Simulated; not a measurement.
# F_i (8-fold void) in LiF (Fm-3m), charge +1, part 2 of 2

Wanted: the geometry of F_i (8-fold void) at charge +1 in LiF (Fm-3m), and the states that it brings. We take a cell of 54 host atoms with 1 F put in.

Plane-wave PAW DFT, PBEsol and HSE06; relaxation and single points of a defect supercell at fixed charge in a uniform background.

So far: The starting structure; Relaxation, PBEsol.

## Step 3: Geometry, HSE06

Level of this step: plane-wave PAW DFT, HSE06; relaxation of all atoms of a supercell at fixed charge in a uniform background; PAW set soft_1.

A change of functional changes the forces, most of all where a carrier localises, so the structure is relaxed again under HSE06.

The sampling is now the zone centre alone.

Input file qp1.hrelax/input.yaml:

```yaml
crystal:
  checkpoint: "../qp1.relax_smeared.run"
  host: checkpoint
total_charge: 1
basis:
  ecutwfc: 420
  xc_grid: 2
hamiltonian:
  xc: hse06
  pseudopotentials: { kind: paw, paw: { folder: soft_1 } }
kpoints:
  mp_grid: { grid: [1, 1, 1] }
scf:
  occupations: { method: fermi_dirac, width: 0.01 }
  max_iter: 60
output:
  forces: true
  charged_corrections:
    epsilon: 2.09
    static_epsilon: 9.46
    defect_position: [0.083333, 0.75, 0.75]
relax:
  f_tol: 0.03
  max_steps: 40
  escape_saddle: false
checkpoint:
  read: "../qp1.relax_smeared.run"
  write: "../qp1.hrelax.run"
  compress: false
  write_wavefunctions: true
  write_every: 100000
```

Started as:

```console
$ dft run input.yaml --threads 4 --pin off --max-ram 14131MiB --backend cpu --events-out ev --progress --plain --runs-dir out
```

Numbers of over 12 decimals in the logs are rounded to 6 here.

What it wrote:

```text
[...]
Warning: checkpoint.read: hamiltonian.xc differs: saved pbesol, current hse06; the SCF iterates under this deck's functional from the saved state
crystal.checkpoint: the structure is that of <dir>, a `relax` run, at its step 13: its result, under pbesol at a charge of 1 e; 55 atoms read, 0 with a starting moment; this deck's functional is hse06; crystal.structure_sha256 for this input is
exact exchange: scf.exx.singularity resolves to wigner_seitz, which cuts the screened interaction at the faces of the exchange supercell's Wigner-Seitz cell, so that each pair interacts once, at the shortest of its separations (the periodic images that this [...]
[...]
Crystal: 55 atoms, lattice volume = 434.138 Å³
Basis set: ecut = 420 eV, 8441 PW (Γ), exchange–correlation on 120×120×120 points (8 copies of the dense FFT grid, shifted against one another)
Bands: 193, of which v1, the nominal top of the filled ones, is band 138 counted from 1 (137 counted from 0)
Symmetry: 1 space group operations
[...]
k-points: 1
[...]
iter 1 solved again at ethr=2.19e-4 eV; its pass at ethr=1.00e-1 eV (dr2=6.06e-1 eV) is discarded
[...]
SCF iter   7: F=-28241.648756 eV  HF=-28241.648756 eV  |F-HF|=9.11e-9  |Δ(HF+E_count)|=   2.15e-8  Δρ=1.76e-6  dr2=1.08e-8  ethr=6.58e-11  ⟨swp⟩=3.0  Hψ=410  notcnv=0
SCF 1 converged in 7 iterations: F = -28241.648756 eV  dr2 = 1.08e-8
[...]
Exchange kernel: α = 0.2500, screened, ω = 0.2079 Å⁻¹, Wigner–Seitz truncation, v(0) = 756.1773 eV·Å³, q-mesh 1×1×1, nearest image of the exchange supercell L = 8.50 Å, pair-density grid 36×36×36, without the augmentation charges, whose exchange is taken in [...]
Frozen-core exchange: fock
[...]
SCF iter  11: F=-28238.983016 eV  HF=-28238.983057 eV  |F-HF|=4.07e-5  |Δ(HF+E_count)|=   1.15e-4  Δρ=4.05e-5  dr2=1.33e-5  ethr=5.06e-9  ⟨swp⟩=4.0  Hψ=389  notcnv=0
SCF 2 stopped early in 11 iterations: F = -28238.983016 eV  dr2 = 1.33e-5
  Residual-converged pass: ⟨swp⟩=3.0  Hψ=407  notcnv=0  max |occ|·‖R‖ = 5.9e-6 eV (tolerance 6.7e-6 eV)  dr2=1.33e-5  dr2_onsite=3.07e-7  max |Δocc| = 0.0e0
hybrid outer 1: dexx = +8.036e-2 eV, tail = 1.54e-4 eV
SCF iter   1: F=—  HF=-28238.984564 eV  |F-HF|=—  |Δ(HF+E_count)|=         —  Δρ=4.44e-5  dr2=2.99e-6  ethr=2.79e-7  ⟨swp⟩=6.0  Hψ=497  notcnv=0
[...]
SCF iter   4: F=-28238.984566 eV  HF=-28238.984566 eV  |F-HF|=1.36e-8  |Δ(HF+E_count)|=   1.23e-7  Δρ=6.60e-6  dr2=5.07e-8  ethr=2.90e-10  ⟨swp⟩=3.0  Hψ=340  notcnv=0
SCF 3 converged in 4 iterations: F = -28238.984566 eV  dr2 = 5.07e-8
[...]
hybrid outer 2: dexx = +1.713e-6 eV, tail = 1.41e-7 eV, Δε = 2.41e-3 eV (about 8.79e-5 eV left of the loop's levels), ΔF = 1.19e-2 eV/Å (tail 1.08e-3)
relax step   1: F+E_penalty+E_count = -28238.98456612 eV  Δ(F+E_penalty+E_count) = +0.000e0 eV  max|allowed force component| = 7.398e-1 eV/Å  Δτ_max = 0.0000 Å  (22 SCF iters, accepted)
[...]
relax step   2: F+E_penalty+E_count = -28239.02179468 eV  Δ(F+E_penalty+E_count) = -3.723e-2 eV  max|allowed force component| = 5.916e-1 eV/Å  Δτ_max = 0.0252 Å  (13 SCF iters, dr2 threshold 3.42e-5 eV, accepted)
relax step   3: F+E_penalty+E_count = -28239.06897747 eV  Δ(F+E_penalty+E_count) = -4.718e-2 eV  max|allowed force component| = 2.093e-1 eV/Å  Δτ_max = 0.0829 Å  (13 SCF iters, dr2 threshold 2.19e-5 eV, accepted)
relax step   4: F+E_penalty+E_count = -28239.08409135 eV  Δ(F+E_penalty+E_count) = -1.511e-2 eV  max|allowed force component| = 1.556e-1 eV/Å  Δτ_max = 0.0348 Å  (13 SCF iters, dr2 threshold 5.48e-6 eV, accepted)
relax step   5: F+E_penalty+E_count = -28239.08468377 eV  Δ(F+E_penalty+E_count) = -5.924e-4 eV  max|allowed force component| = 2.036e-1 eV/Å  Δτ_max = 0.0405 Å  (19 SCF iters, dr2 threshold 3.03e-6 eV, accepted)
relax step   6: F+E_penalty+E_count = -28239.09157063 eV  Δ(F+E_penalty+E_count) = -6.887e-3 eV  max|allowed force component| = 5.213e-2 eV/Å  Δτ_max = 0.0238 Å  (16 SCF iters, dr2 threshold 2.29e-5 eV, accepted)
relax step   7: F+E_penalty+E_count = -28239.09157067 eV  Δ(F+E_penalty+E_count) = -3.996e-8 eV  max|allowed force component| = 5.382e-2 eV/Å  Δτ_max = 0.0000 Å  (5 SCF iters, accepted)
relax step   8: F+E_penalty+E_count = -28239.10160726 eV  Δ(F+E_penalty+E_count) = -1.004e-2 eV  max|allowed force component| = 2.116e-1 eV/Å  Δτ_max = 0.2000 Å  (20 SCF iters, accepted)
relax step   9: F+E_penalty+E_count = -28239.10729625 eV  Δ(F+E_penalty+E_count) = -5.689e-3 eV  max|allowed force component| = 1.085e-1 eV/Å  Δτ_max = 0.1031 Å  (15 SCF iters, dr2 threshold 4.48e-5 eV, accepted)
relax step  10: F+E_penalty+E_count = -28239.11172489 eV  Δ(F+E_penalty+E_count) = -4.429e-3 eV  max|allowed force component| = 2.615e-2 eV/Å  Δτ_max = 0.0253 Å  (17 SCF iters, dr2 threshold 3.10e-6 eV, accepted)
relax step  11: F+E_penalty+E_count = -28239.11172490 eV  Δ(F+E_penalty+E_count) = -1.231e-8 eV  max|allowed force component| = 2.653e-2 eV/Å  Δτ_max = 0.0000 Å  (5 SCF iters, accepted)
relax step  12: F+E_penalty+E_count = -28239.11122473 eV  Δ(F+E_penalty+E_count) = +5.002e-4 eV  max|allowed force component| = 6.361e-2 eV/Å  Δτ_max = 0.0402 Å  (17 SCF iters, rejected (line search))
[...]
relax step  13: F+E_penalty+E_count = -28239.11195098 eV  Δ(F+E_penalty+E_count) = -2.261e-4 eV  max|allowed force component| = 7.379e-3 eV/Å  Δτ_max = 0.0146 Å  (14 SCF iters, accepted)
hybrid SCF converged: 2 outer / 14 inner (+0 warm-up), last move |dexx| = 1.09e-6 eV, tail = 1.48e-8 eV
Stability not checked: this state was not tested for a lower state beside it, because the functional holds exact exchange (a hybrid, or Hartree-Fock), whose exchange loop this test does not read (fock_operator; see scf.lower_state_search)
Free energy (F): -28239.111951 eV
[...]
Internal energy: -28239.111951 eV  (E = F + TS)
E sigma→0 (E₀):  -28239.111951 eV
Fermi energy:    1.390795 eV
[...]
--- Forces (eV/Å), atoms counted from 1 ---
  atom   1  Li     0.00037487     0.00015169     0.00013185
  atom   2  F     -0.00014837    -0.00308135     0.00274570
  [... 2 atoms left out ...]
  atom   5  Li     0.00140354    -0.00101573     0.00110891
  [... 6 atoms left out ...]
  atom  12  F      0.00011153     0.00736482    -0.00727589
  atom  13  Li     0.00255556    -0.00059565     0.00037483
  [... 2 atoms left out ...]
  atom  16  F      0.00019698     0.00495469    -0.00520286
  atom  17  Li    -0.00005544    -0.00560813     0.00111719
  atom  18  F      0.00128394     0.00187060    -0.00169349
  [... 16 atoms left out ...]
  atom  35  Li     0.00002430    -0.00128856     0.00572670
  [... 1 atom left out ...]
  atom  37  Li     0.00041456    -0.00016396    -0.00035413
  [... 16 atoms left out ...]
  atom  54  F      0.00110579     0.00139857    -0.00153087
  atom  55  F     -0.00017032    -0.00558996     0.00573585
  max |Σ_I F_I| component: 8.00e-4 eV/Å
--- Charged-cell corrections in eV (Makov–Payne, q = +1.000 e, ε = 9.460) ---
[...]
E_corr1          = +0.290309  (monopole, q²α_M/2εL)
[...]
--- Band table (eV) ---
[...]
guard bands above this table: 18 of the run's 193 bands. The solve was not asked for them (output.publish_guard_bands: true or output.eigenvalues: true publishes all)
--- Relaxed structure (13 steps of the walk, 12 accepted, 0 SCFs on fresh bases) ---
  F+E_penalty+E_count = -28239.11195098 eV   max|allowed force component| = 7.379e-3 eV/Å
  atoms:
    - { symbol: Li, position: [0.001612, 0.000596, -0.002967] }
    - { symbol: F, position: [0.166454, 0.168656, 0.166505] }
    [... 2 atoms left out ...]
    - { symbol: Li, position: [-0.001635, 0.005497, 0.665835] }
    [... 6 atoms left out ...]
    - { symbol: F, position: [0.166449, 0.416914, 0.918250] }
    - { symbol: Li, position: [-0.015310, 0.684802, 0.013891] }
    [... 2 atoms left out ...]
    - { symbol: F, position: [0.166459, 0.838319, 0.496827] }
    - { symbol: Li, position: [-0.034141, 0.683465, 0.651698] }
    - { symbol: F, position: [0.168498, 0.836305, 0.832553] }
    [... 16 atoms left out ...]
    - { symbol: Li, position: [0.367049, 0.683455, 0.651695] }
    [... 1 atom left out ...]
    - { symbol: Li, position: [0.668825, 0.000596, -0.002968] }
    [... 16 atoms left out ...]
    - { symbol: F, position: [0.830706, 0.836300, 0.832560] }
    - { symbol: F, position: [0.166456, 0.591222, 0.743928] }
```

The job ended after 5.8 min (4 threads of Arm Neoverse V1, shared host; peak memory 1 GiB; 21 min of CPU time).

Relaxation path:

```tsv
step	energy less that of the first step (eV)	largest force component (eV/Å)
1	0.0000	0.7398
2	-0.0372	0.5916
3	-0.0844	0.2093
4	-0.0995	0.1557
5	-0.1001	0.2036
6	-0.1070	0.0521
7	-0.1070	0.0538
8	-0.1170	0.2116
9	-0.1227	0.1085
10	-0.1272	0.0261
11	-0.1272	0.0265
12	-0.1267	0.0636
13	-0.1274	0.0074
```

Relaxation step 12 was tried and not accepted.

The atoms that moved most (Å):

```tsv
atom	dx	dy	dz	length
F55	-0.003	0.246	-0.246	0.348
F12	0.004	0.103	-0.102	0.145
Li17	0.003	-0.003	0.116	0.116
Li35	-0.004	-0.113	0.001	0.113
F16	0.000	0.075	-0.076	0.107
Li13	0.087	-0.017	0.018	0.090
Li29	-0.087	-0.017	0.016	0.090
Li21	-0.001	-0.040	-0.073	0.083
```

The largest force component ends at 0.0074 eV/Å, within the tolerance of 0.03 eV/Å. The energy fell by 0.13 eV.

Neighbours of F55 at the end:

```tsv
atom	distance (Å)
F12	1.482
Li17	1.876
Li35	1.876
F16	2.100
Li29	2.310
Li13	2.310
F54	2.554
F18	2.554
F10	2.554
F28	2.554
```

## Step 4: Single point on the relaxed structure

This run also reports how far each state near the gap is spread.

Input file qp1.hyb/input.yaml:

```yaml
crystal:
  checkpoint: "../qp1.hrelax.run"
  host: checkpoint
total_charge: 1
basis:
  ecutwfc: 420
  xc_grid: 2
hamiltonian:
  xc: hse06
  pseudopotentials: { kind: paw, paw: { folder: soft_1 } }
kpoints:
  mp_grid: { grid: [1, 1, 1] }
scf:
  occupations: { method: fermi_dirac, width: 0.01 }
  max_iter: 60
output:
  forces: true
  charged_corrections:
    epsilon: 2.09
    static_epsilon: 9.46
    defect_position: [0.083333, 0.75, 0.75]
  eigenvalues: true
  eigenstates: { localisation: true }
  populations: true
checkpoint:
  read: "../qp1.hrelax.run"
  write: "../qp1.hyb.run"
  compress: false
  write_wavefunctions: false
  write_every: 100000
```

What it wrote:

```text
[...]
Warning: at least one further symmetry operation maps every atom of the structure, as the run holds it, onto an atom to within 1.36e-5 (fractional), and is not used: to satisfy it, and what else the atoms miss by up to 2.00e-5, twice [...]
[...]
Crystal: 55 atoms, lattice volume = 434.138 Å³
Basis set: ecut = 420 eV, 8441 PW (Γ), exchange–correlation on 120×120×120 points (8 copies of the dense FFT grid, shifted against one another)
Bands: 193, of which v1, the nominal top of the filled ones, is band 138 counted from 1 (137 counted from 0)
Symmetry: 1 space group operations
[...]
k-points: 1
[...]
Stability of the state it starts from, as read at its close in the unpolarized treatment: not read, because the functional holds exact exchange (a hybrid, or Hartree-Fock), whose exchange loop this test does not read (fock_operator)
[...]
Frozen-core exchange: fock
[...]
atom  48  F     -0.00009539     0.00044084     0.00100877
  [... 5 atoms left out ...]
  atom  54  F      0.00102504     0.00137241    -0.00131979
  atom  55  F     -0.00014140    -0.00458218     0.00471724
  max |Σ_I F_I| component: 5.52e-5 eV/Å
--- Charged-cell corrections in eV (Makov–Payne, q = +1.000 e, ε = 2.090 of the electrons, 9.460 with the ions) ---
[...]
E_corr1          = +1.314032  (monopole, q²α_M/2εL)
  F Makov-Payne    = n/a  (the rows are of the electrons' constant alone; dft place-levels tells what screens the charge)
[...]
--- Band table (eV) ---
[...]
--- Löwdin populations: 55 sites ---
  site symbol       q [e]
     0     Li      2.2062
     1      F      7.6394
  [... 2 atoms left out ...]
     4     Li      2.2071
  [... 6 atoms left out ...]
    11      F      7.0582
    12     Li      2.2011
  [... 2 atoms left out ...]
    15      F      7.6366
    16     Li      2.2035
    17      F      7.7403
  [... 16 atoms left out ...]
    34     Li      2.2035
  [... 12 atoms left out ...]
    47      F      7.7403
  [... 5 atoms left out ...]
    53      F      7.7403
    54      F      7.0560
  spilling = 0.004647 (of n_electrons = 276.000000)
[key lines of the parts left out:]
Free energy (F): -28239.111951 eV
Fermi energy:    1.390793 eV
```

It took 21 s on 4 threads; peak memory 0.96 GiB.

The column dr2 measures how far the density is from self-consistency, as an energy; F and HF (Harris–Foulkes) agree once it is small.

From eigenstates.tsv, first k-point; energies on the run's zero. The participation number counts the atoms that a state is spread over, of 55; bands count from 0.

```tsv
spin	band	energy (eV)	occupation	participation	largest share on	share
both	132	-0.462	2.00	16.0	F10	0.08
both	133	-0.460	2.00	14.0	F42	0.11
both	134	-0.443	2.00	15.8	F18	0.08
both	135	-0.395	2.00	25.0	F26	0.05
both	136	-0.394	2.00	26.2	F26	0.05
both	137	-0.382	2.00	25.5	F32	0.05
both	138	3.159	0.00	2.8	F55	0.41
both	139	11.295	0.00	53.3	Li13	0.03
both	140	12.641	0.00	43.8	F30	0.05
both	141	12.857	0.00	42.5	Li53	0.04
both	142	12.870	0.00	42.0	Li13	0.03
```

Under HSE06 at the zone centre alone, the highest filled state is spread over 25 of 55 atoms, and the lowest empty one, 3.54 eV above it, is spread over 3 of 55 atoms.

Valence electrons by atom (Löwdin), nearest atoms first, with the excess over far atoms of the same element, which can also hold differences between inequivalent host sites (the log counts sites from 0):

```tsv
atom	distance from the centre (Å)	electrons	excess
F55	1.18	7.056	-0.677
F54	1.75	7.740	0.007
F16	1.76	7.637	-0.097
F18	1.76	7.740	0.007
Li5	1.77	2.207	0.002
Li13	1.84	2.201	-0.004
Li17	1.97	2.204	-0.002
Li35	1.98	2.204	-0.002
```

## Step 5: Single point

The energy is taken again at one point at (¼, ¼, ¼), on the same structure.

The sampling is now one point at (¼, ¼, ¼).

qp1.hybq/input.yaml, as its differences from qp1.hyb/input.yaml of step 4:

```diff
@@ -11,3 +11,3 @@
 kpoints:
-  mp_grid: { grid: [1, 1, 1] }
+  mp_grid: { grid: [1, 1, 1], shift: [0.25, 0.25, 0.25] }
 scf:
@@ -22,7 +22,5 @@
   eigenvalues: true
-  eigenstates: { localisation: true }
-  populations: true
 checkpoint:
   read: "../qp1.hrelax.run"
-  write: "../qp1.hyb.run"
+  write: "../qp1.hybq.run"
   compress: false
```

What it wrote:

```text
[...]
Warning: kpoints.mp_grid.shift: disabling space-group detection — at a shift other than 0 and half a step a hybrid functional's run that is held to the crystal's symmetry can end above its lowest state, and by default nothing tells of it, so the full k-mesh [...]
[...]
Crystal: 55 atoms, lattice volume = 434.138 Å³
Basis set: ecut = 420 eV, 8441 PW (Γ), exchange–correlation on 120×120×120 points (8 copies of the dense FFT grid, shifted against one another)
Bands: 193, of which v1, the nominal top of the filled ones, is band 138 counted from 1 (137 counted from 0)
Symmetry: 1 space group operations
k-points: 1
[...]
SCF iter   5: F=-28241.656388 eV  HF=-28241.656433 eV  |F-HF|=4.55e-5  |Δ(HF+E_count)|=   3.33e-4  Δρ=1.84e-4  dr2=6.81e-5  ethr=4.37e-7  ⟨swp⟩=5.0  Hψ=388  notcnv=0  defer=2
SCF 1 stopped early in 5 iterations: F = -28241.656388 eV  dr2 = 6.81e-5
[...]
Frozen-core exchange: fock
[...]
E sigma→0 (E₀):  -28239.330407 eV
Fermi energy:    1.373540 eV
[...]
--- Forces (eV/Å), atoms counted from 1 ---
  atom   1  Li     0.00000490    -0.00013500     0.00059225
  atom   2  F     -0.00013761    -0.00282471     0.00250495
  [... 2 atoms left out ...]
  atom   5  Li     0.00041202    -0.00061659     0.00104073
  [... 6 atoms left out ...]
  atom  12  F      0.00008610    -0.00205659     0.00213484
  atom  13  Li     0.00045340     0.00073831     0.00175525
  [... 2 atoms left out ...]
  atom  16  F      0.00018485     0.00525520    -0.00549100
  atom  17  Li    -0.00335269    -0.00423123     0.00150902
  atom  18  F      0.00368764     0.00348580    -0.00084815
  [... 16 atoms left out ...]
  atom  35  Li     0.00332004    -0.00168038     0.00435016
  [... 12 atoms left out ...]
  atom  48  F      0.00111571    -0.00071023    -0.00021203
  [... 5 atoms left out ...]
  atom  54  F      0.00190217     0.00128709    -0.00028582
  atom  55  F     -0.00013762     0.00571515    -0.00557427
  max |Σ_I F_I| component: 5.53e-5 eV/Å
[...]
E_corr1          = +1.314032  (monopole, q²α_M/2εL)
[...]
--- Band table (eV) ---
[...]
[key lines of the parts left out:]
Free energy (F): -28239.330407 eV
```

Wall time 97 s (4 threads); peak memory 1.1 GiB.

Under HSE06 at one point at (¼, ¼, ¼) the largest force component on this structure is 0.01 eV/Å. Filled and empty levels lie 3.57 eV apart.

From the caveats of place-levels on the HSE06 run of this state at one point at (¼, ¼, ¼), each cut to its opening words:

- charge +1: how wide its charge is, is not read beside other atoms or cores, and a band state would take no correction
- charge +1: its displacements don't fall off away from the defect: farther atoms stand 0.024 Å off the host's places

## Step 6: Summary of results

* charge: +1
* total moment: none, the run has no spin polarisation
* energy gained in the first finished relaxation of this state as set up: 5.65 eV, from the start as set up
* largest displacement from the places given at the start (HSE06): 1.20 Å, counted against the far atoms
* neighbours of F55 (HSE06): F 1.48, Li 1.88, Li 1.88, F 2.10, Li 2.31, Li 2.31 Å
* correction by place-levels, image charge and alignment (HSE06): 0.51 eV
* highest filled state at the first k-point: spread over 25 of 55 atoms
* lowest empty state at the first k-point: 3.54 eV above it, spread over 3 of 55 atoms

What this shows: At charge +1 the cell relaxes by 5.65 eV from its start (a figure that depends in part on that start) in its first finished relaxation; after the last one (HSE06) atoms stand up to 1.20 Å from the places given at the start; at the first k-point the highest filled state is spread over 25 of 55 atoms and the lowest empty one lies 3.54 eV above it. place-levels (HSE06) holds charge +1 at 0 μB, and puts (+1/0) at 1.51 eV above the valence top, with a gap of 11.55 eV. The energy fell by 5.649 eV from the randomly displaced start; against the sites as typed, F55 ends farthest off, by 1.02 Å, once the mean shift is taken out. F55 ends 1.03 Å from where it was put, so the defect's name tells the start alone. Under HSE06, from the first step to the last the energy fell by 0.127 eV, and the largest move was 0.35 Å (F55). Judged within 0.08 Å, the space group went from Imm2 to Immm. Fixed occupations did not converge here, and a width of 0.01 eV did. Limits: one k-point off the zone centre stands for the whole zone; the images are only 8.5 Å apart.

[Logs are printed without paths, hosts, clocks, repeated set-up lines and the standing remarks that a program may print on its own settings, such as how far it seeks lower states.]

[Hosts, paths, dates, database ids (printed as entryN), source tags and the programs' standing remarks are cut or masked in the printed files.]

[A defect's name tells the site on which it was built; relaxed atoms can leave that site.]

[For some hosts the program warned that the k-mesh of the response run may be too coarse for force constants and the static dielectric constant; such warnings are not shown here.]
